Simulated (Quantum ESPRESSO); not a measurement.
**The (100) face of CsCl-type BaZn (slab Ba2Zn3): surface electronic structure**

How far below the vacuum do the levels of the (100) face of CsCl-type BaZn (slab Ba2Zn3) lie, and where along the normal do they sit? Spin–orbit coupling is left out of the bands unless a step names it.

Program: Quantum ESPRESSO 7.5. Level of theory: DFT, LDA, plane waves, ultrasoft GBRV pseudopotentials, scalar-relativistic. Results are calculated unless marked as measured.

### 1. The starting structure

Symmetry: Pm-3m, No. 221, cubic system. Conventional cell: a = 4.079 Å, b = 4.079 Å, c = 4.079 Å, α = 90.00°, β = 90.00°, γ = 90.00°. Nearest to Ba lie 8 Zn at 3.53 Å. Nearest to Zn lie 8 Ba at 3.53 Å. Farther neighbours are not listed.

### 2. The crystal that the slab is cut from: self-consistent run

The crystal itself, as given and without relaxation, is the reference for what the surface changes.

scf.in reads:

```
&control
  calculation = 'scf'
  prefix = 'pes'
  outdir = './tmp'
  pseudo_dir = './pp'
  tprnfor = .true.
  tstress = .true.
/
&system
  ibrav = 0
  nat = 2
  ntyp = 2
  ecutwfc = 40.0
  ecutrho = 200.0
  occupations = 'smearing'
  nbnd = 27
  smearing = 'fd'
  degauss = 0.00367
/
&electrons
  conv_thr = 1.2e-08
  mixing_beta = 0.5
  electron_maxstep = 120
/
ATOMIC_SPECIES
Ba 137.3270 ba_lda_v1.uspp.F.UPF
Zn 65.3800 zn_lda_v1.uspp.F.UPF
CELL_PARAMETERS angstrom
 4.078513340 0.000000000 0.000000000
 0.000000000 4.078513340 0.000000000
 0.000000000 0.000000000 4.078513340
ATOMIC_POSITIONS crystal
Ba 0.000000000 0.000000000 0.000000000
Zn 0.500000000 0.500000000 0.500000000
K_POINTS automatic
10 10 10 0 0 0
```

On the command line:

```sh
OMP_NUM_THREADS=1 mpirun -n 4 pw.x -nk 4 -in scf.in > scf.out
```

The program printed:

```text
Program PWSCF v.7.5 starts

     This program is part of the open-source Quantum ESPRESSO suite
     for quantum simulation of materials; please cite
         "P. Giannozzi et al., J. Phys.:Condens. Matter 21 395502 (2009);
         "P. Giannozzi et al., J. Phys.:Condens. Matter 29 465901 (2017);
         "P. Giannozzi et al., J. Chem. Phys. 152 154105 (2020);
          URL
     in publications or presentations arising from this work. More details at

     Parallel version (MPI & OpenMP), running on       4 processor cores
     Number of MPI processes:                 4
     Threads/MPI process:                     1

     MPI processes distributed on     1 nodes
     8712 MiB available memory on the printing compute node when the environment starts

     Current dimensions of program PWSCF are:
     Max number of different atomic species (ntypx) = 10
     Max number of k-points (npk) =  40000
     Max angular momentum in pseudopotentials (lmaxx) =  4
     Message from routine setup:
     using ibrav=0 with symmetry is DISCOURAGED, use correct ibrav instead

     K-points division:     npool     =       4
     Subspace diagonalization in iterative solution of the eigenvalue problem:
     a serial algorithm will be used

     G-vector sticks info
     --------------------
     sticks:   dense  smooth     PW     G-vecs:    dense   smooth      PW
     Sum         949     749    241                21879    15515    2721

     Using Slab Decomposition

     bravais-lattice index     =            0
     lattice parameter (alat)  =       7.7073  a.u.
     unit-cell volume          =     457.8279 (a.u.)^3
     number of atoms/cell      =            2
     number of atomic types    =            2
     number of electrons       =        30.00
     number of Kohn-Sham states=           27
     kinetic-energy cutoff     =      40.0000  Ry
     charge density cutoff     =     200.0000  Ry
     scf convergence threshold =      1.2E-08
     mixing beta               =       0.5000
     number of iterations used =            8  plain     mixing
     Exchange-correlation= SLA  PZ   NOGX NOGC
                           (   1   1   0   0   0   0   0)

     celldm(1)=   7.707273  celldm(2)=   0.000000  celldm(3)=   0.000000
     celldm(4)=   0.000000  celldm(5)=   0.000000  celldm(6)=   0.000000

     crystal axes: (cart. coord. in units of alat)
               a(1) = (   1.000000   0.000000   0.000000 )
               a(2) = (   0.000000   1.000000   0.000000 )
               a(3) = (   0.000000   0.000000   1.000000 )

     reciprocal axes: (cart. coord. in units 2 pi/alat)
               b(1) = (  1.000000  0.000000  0.000000 )
               b(2) = (  0.000000  1.000000  0.000000 )
               b(3) = (  0.000000  0.000000  1.000000 )

     PseudoPot. # 1 for Ba read from file:
     ./pp/ba_lda_v1.uspp.F.UPF
     Pseudo is Ultrasoft + core correction, Zval = 10.0
     Generated by new atomic code, or converted to UPF format
     Using radial grid of  907 points,  7 beta functions with:
                l(1) =   0
                l(2) =   0
                l(3) =   1
                l(4) =   1
                l(5) =   2
                l(6) =   2
                l(7) =   3
     Q(r) pseudized with  6 coefficients,  rinner =    1.700   1.700   1.700
                                                       1.700   1.700   1.700
                                                       1.700

     PseudoPot. # 2 for Zn read from file:
     ./pp/zn_lda_v1.uspp.F.UPF
     Pseudo is Ultrasoft, Zval = 20.0
     Generated by new atomic code, or converted to UPF format
     Using radial grid of  943 points,  6 beta functions with:
                l(1) =   0
                l(2) =   0
                l(3) =   1
                l(4) =   1
                l(5) =   2
                l(6) =   2
     Q(r) pseudized with  8 coefficients,  rinner =    1.100   1.100   1.100
                                                       1.100   1.100

     atomic species   valence    mass     pseudopotential
     Ba               10.00   137.32700     Ba( 1.00)
     Zn               20.00    65.38000     Zn( 1.00)

     48 Sym. Ops., with inversion, found

   Cartesian axes

     site n.     atom                  positions (alat units)
         1        Ba     tau(   1) = (   0.0000000   0.0000000   0.0000000  )
         2        Zn     tau(   2) = (   0.5000000   0.5000000   0.5000000  )

     number of k points=    56  Fermi-Dirac smearing, width (Ry)=  0.0037
                       cart. coord. in units 2pi/alat
        k(    1) = (   0.0000000   0.0000000   0.0000000), wk =   0.0020000
        k(    2) = (   0.0000000   0.0000000   0.1000000), wk =   0.0120000
        k(    3) = (   0.0000000   0.0000000   0.2000000), wk =   0.0120000
        k(    4) = (   0.0000000   0.0000000   0.3000000), wk =   0.0120000
        k(    5) = (   0.0000000   0.0000000   0.4000000), wk =   0.0120000
        k(    6) = (   0.0000000   0.0000000  -0.5000000), wk =   0.0060000
        k(    7) = (   0.0000000   0.1000000   0.1000000), wk =   0.0240000
        k(    8) = (   0.0000000   0.1000000   0.2000000), wk =   0.0480000
        k(    9) = (   0.0000000   0.1000000   0.3000000), wk =   0.0480000
        k(   10) = (   0.0000000   0.1000000   0.4000000), wk =   0.0480000
        k(   11) = (   0.0000000   0.1000000  -0.5000000), wk =   0.0240000
        k(   12) = (   0.0000000   0.2000000   0.2000000), wk =   0.0240000
        k(   13) = (   0.0000000   0.2000000   0.3000000), wk =   0.0480000
        k(   14) = (   0.0000000   0.2000000   0.4000000), wk =   0.0480000
        k(   15) = (   0.0000000   0.2000000  -0.5000000), wk =   0.0240000
        k(   16) = (   0.0000000   0.3000000   0.3000000), wk =   0.0240000
[...]
k(   49) = (   0.3000000   0.3000000  -0.5000000), wk =   0.0240000
        k(   50) = (   0.3000000   0.4000000   0.4000000), wk =   0.0480000
        k(   51) = (   0.3000000   0.4000000  -0.5000000), wk =   0.0480000
        k(   52) = (   0.3000000  -0.5000000  -0.5000000), wk =   0.0120000
        k(   53) = (   0.4000000   0.4000000   0.4000000), wk =   0.0160000
        k(   54) = (   0.4000000   0.4000000  -0.5000000), wk =   0.0240000
        k(   55) = (   0.4000000  -0.5000000  -0.5000000), wk =   0.0120000
        k(   56) = (  -0.5000000  -0.5000000  -0.5000000), wk =   0.0020000

     Dense  grid:    21879 G-vectors     FFT dimensions: (  36,  36,  36)

     Smooth grid:    15515 G-vectors     FFT dimensions: (  32,  32,  32)

     Estimated max dynamical RAM per process >      62.28 MB

[...]
1.0951   1.0951   1.1597   1.1597   1.1597   2.7806   8.6628   8.6628
    11.7133  11.7133  11.7133  13.1068  13.1068  13.1068  14.4021  14.8485
    14.8485  15.6891  16.5908

          k = 0.0000 0.0000 0.1000 (  1943 PWs)   bands (ev):

  -117.0757 -71.6930 -71.6930 -71.6930 -20.1579  -5.1392  -5.0655  -5.0655
     1.0968   1.1037   1.1600   1.1600   1.1603   2.9101   8.6721   8.7067
    11.3461  11.3687  11.3687  13.1282  13.3971  13.3971  14.6639  14.8994
    14.9810  14.9810  15.6642

          k = 0.0000 0.0000 0.2000 (  1959 PWs)   bands (ev):

  -117.0757 -71.6930 -71.6930 -71.6930 -20.1468  -5.3109  -5.0511  -5.0511
     1.1011   1.1259   1.1607   1.1607   1.1619   3.2723   8.4029   8.8296
    10.7729  10.7729  11.1478  13.1867  13.8635  13.8635  14.2006  15.3132
    15.3132  15.5963  15.7035

          k = 0.0000 0.0000 0.3000 (  1956 PWs)   bands (ev):

  -117.0757 -71.6930 -71.6930 -71.6930 -20.1331  -5.5106  -5.0332  -5.0332
     1.1064   1.1525   1.1619   1.1619   1.1638   3.8071   7.6297   9.0018
    10.2512  10.2512  11.7898  13.2644  13.6542  14.2780  14.2780  15.5063
    15.6669  15.6669  15.9927

          k = 0.0000 0.0000 0.4000 (  1952 PWs)   bands (ev):

  -117.0757 -71.6930 -71.6930 -71.6930 -20.1219  -5.6635  -5.0186  -5.0186
     1.1106   1.1629   1.1629   1.1653   1.1735   4.4269   6.7463   9.1634
     9.9087   9.9087  12.9497  13.2197  13.3327  14.5933  14.5933  15.3509
    15.4277  15.8926  15.8926

          k = 0.0000 0.0000-0.5000 (  1936 PWs)   bands (ev):

  -117.0757 -71.6930 -71.6929 -71.6929 -20.1176  -5.7200  -5.0130  -5.0130
[...]
15.3960  15.9636  15.9636

          k = 0.0000 0.1000 0.1000 (  1947 PWs)   bands (ev):

[...]
15.0712  15.4219  15.6304

          k = 0.0000 0.1000 0.2000 (  1957 PWs)   bands (ev):

[...]
15.3359  15.5409  15.9751

          k = 0.0000 0.1000 0.3000 (  1955 PWs)   bands (ev):

[...]
15.5438  15.6895  15.9433

          k = 0.0000 0.1000 0.4000 (  1970 PWs)   bands (ev):

[...]
15.4381  15.7838  15.9001

          k = 0.0000 0.1000-0.5000 (  1956 PWs)   bands (ev):

[...]
15.1365  15.9038  15.9411

          k = 0.0000 0.2000 0.2000 (  1951 PWs)   bands (ev):

[...]
15.4235  15.4451  15.9500

          k = 0.0000 0.2000 0.3000 (  1951 PWs)   bands (ev):

[...]
15.4153  15.7176  15.7432

          k = 0.0000 0.2000 0.4000 (  1947 PWs)   bands (ev):

[...]
15.4540  15.5361  15.8993

          k = 0.0000 0.2000-0.5000 (  1960 PWs)   bands (ev):

[...]
15.0514  15.4711  15.8775

          k = 0.0000 0.3000 0.3000 (  1961 PWs)   bands (ev):

[...]
k = 0.0000 0.3000 0.4000 (  1962 PWs)   bands (ev):

[...]
k = 0.0000 0.3000-0.5000 (  1960 PWs)   bands (ev):

[...]
k = 0.0000 0.4000 0.4000 (  1959 PWs)   bands (ev):

[...]
k = 0.0000 0.4000-0.5000 (  1958 PWs)   bands (ev):

[...]
k = 0.0000-0.5000-0.5000 (  1956 PWs)   bands (ev):

[...]
k = 0.1000 0.1000 0.1000 (  1959 PWs)   bands (ev):

[...]
k = 0.1000 0.1000-0.5000 (  1946 PWs)   bands (ev):

[...]
k = 0.1000 0.2000-0.5000 (  1958 PWs)   bands (ev):

[...]
k = 0.1000 0.3000-0.5000 (  1952 PWs)   bands (ev):

[...]
k = 0.1000 0.4000-0.5000 (  1970 PWs)   bands (ev):

[...]
k = 0.1000-0.5000-0.5000 (  1988 PWs)   bands (ev):

[...]
k = 0.2000 0.2000 0.4000 (  1961 PWs)   bands (ev):

[...]
k = 0.2000 0.2000-0.5000 (  1956 PWs)   bands (ev):

[...]
k = 0.2000 0.3000 0.3000 (  1956 PWs)   bands (ev):

[...]
k = 0.2000 0.3000 0.4000 (  1962 PWs)   bands (ev):

[...]
k = 0.2000 0.3000-0.5000 (  1966 PWs)   bands (ev):

[...]
k = 0.2000 0.4000 0.4000 (  1957 PWs)   bands (ev):

[...]
k = 0.2000 0.4000-0.5000 (  1966 PWs)   bands (ev):

[...]
k = 0.2000-0.5000-0.5000 (  1980 PWs)   bands (ev):

[...]
k = 0.3000 0.3000 0.3000 (  1941 PWs)   bands (ev):

[...]
k = 0.3000 0.3000 0.4000 (  1961 PWs)   bands (ev):

[...]
k = 0.3000 0.3000-0.5000 (  1960 PWs)   bands (ev):

[...]
15.4574  15.8147  15.9841

          k = 0.3000 0.4000 0.4000 (  1944 PWs)   bands (ev):

[...]
15.6581  15.7260  15.7560

          k = 0.3000 0.4000-0.5000 (  1956 PWs)   bands (ev):

[...]
15.7149  15.7736  15.8342

          k = 0.3000-0.5000-0.5000 (  1944 PWs)   bands (ev):

[...]
15.7590  15.7770  15.8277

          k = 0.4000 0.4000 0.4000 (  1938 PWs)   bands (ev):

[...]
15.6959  15.6960  15.9024

          k = 0.4000 0.4000-0.5000 (  1938 PWs)   bands (ev):

[...]
1.1476   1.1553   1.1615   1.2065   1.2144   5.4537   7.1169   7.1823
     8.0730  12.5250  12.5906  13.3653  15.1073  15.4848  15.5897  15.6315
    15.6641  15.7295  15.7914

          k = 0.4000-0.5000-0.5000 (  1928 PWs)   bands (ev):

  -117.0757 -71.6930 -71.6930 -71.6930 -20.0380  -5.5121  -5.5121  -5.4544
     1.1573   1.1584   1.1584   1.2104   1.2183   5.6737   7.0699   7.0699
     7.5994  12.6354  13.5087  13.5087  14.8664  15.4744  15.6371  15.6371
    15.7957  15.8244  15.8244

          k =-0.5000-0.5000-0.5000 (  1904 PWs)   bands (ev):

  -117.0757 -71.6930 -71.6930 -71.6930 -20.0340  -5.5037  -5.5037  -5.5037
     1.1620   1.1620   1.1620   1.2185   1.2185   6.1548   6.9419   6.9419
     6.9419  13.6466  13.6466  13.6466  14.8877  14.8877  16.0345  16.0353
    16.0353  16.0876  17.4507

     the Fermi energy is     8.1090 ev

!    total energy              =    -531.60418313 Ry
     estimated scf accuracy    <          4.0E-09 Ry
     smearing contrib. (-TS)   =      -0.00103421 Ry
     internal energy E=F+TS    =    -531.60314893 Ry

     The total energy is F=E-TS. E is the sum of the following terms:
     one-electron contribution =    -487.40811362 Ry
     hartree contribution      =     250.60615551 Ry
     xc contribution           =     -69.11526000 Ry
     ewald contribution        =    -225.68593081 Ry

     convergence has been achieved in   7 iterations

     negative rho (up, down):  9.041E-02 0.000E+00

     Forces acting on atoms (cartesian axes, Ry/au):

     atom    1 type  1   force =     0.00000000    0.00000000    0.00000000
     atom    2 type  2   force =     0.00000000    0.00000000    0.00000000

     Total force =     0.000000     Total SCF correction =     0.000000

     Computing stress (Cartesian axis) and pressure

     negative rho (up, down):  9.041E-02 0.000E+00
          total   stress  (Ry/bohr**3)                   (kbar)     P=      -24.86
  -0.00016896   0.00000000   0.00000000          -24.86        0.00        0.00
   0.00000000  -0.00016896   0.00000000            0.00      -24.86        0.00
   0.00000000   0.00000000  -0.00016896            0.00        0.00      -24.86

     XML data file, charge density, pseudopotentials, collected wavefunctions

     Called by init_run:

     Called by electrons:

     Called by c_bands:

     Called by *egterg:

     Called by h_psi:
                                        0.00s GPU  (     525 calls)

     General routines

     Parallel routines

=------------------------------------------------------------------------------=
   JOB DONE.
=------------------------------------------------------------------------------=
```

Wall time 6.7 s (4 MPI ranks of Intel Xeon 6975P-C (Granite Rapids), shared host); 26 s of CPU time.

This step gave:

* free energy: -7232.8434 eV
* Fermi energy: 8.109 eV
* pressure: -2.486 GPa

The run ends at a pressure of -2.49 GPa.

[end of part 1 of 10]

[Logs are printed without paths, hosts, clocks, repeated set-up lines and the standing remarks that a program may print on its own settings, such as how far it seeks lower states.]

[Hosts, paths, dates, database ids (printed as entryN), source tags and the programs' standing remarks are cut or masked in the printed files.]

[Maps of the electrostatic potential energy from the unnamed code leave out the sawtooth potential of an applied field or a dipole correction, so their vacuum need not be flat; work functions include it.]
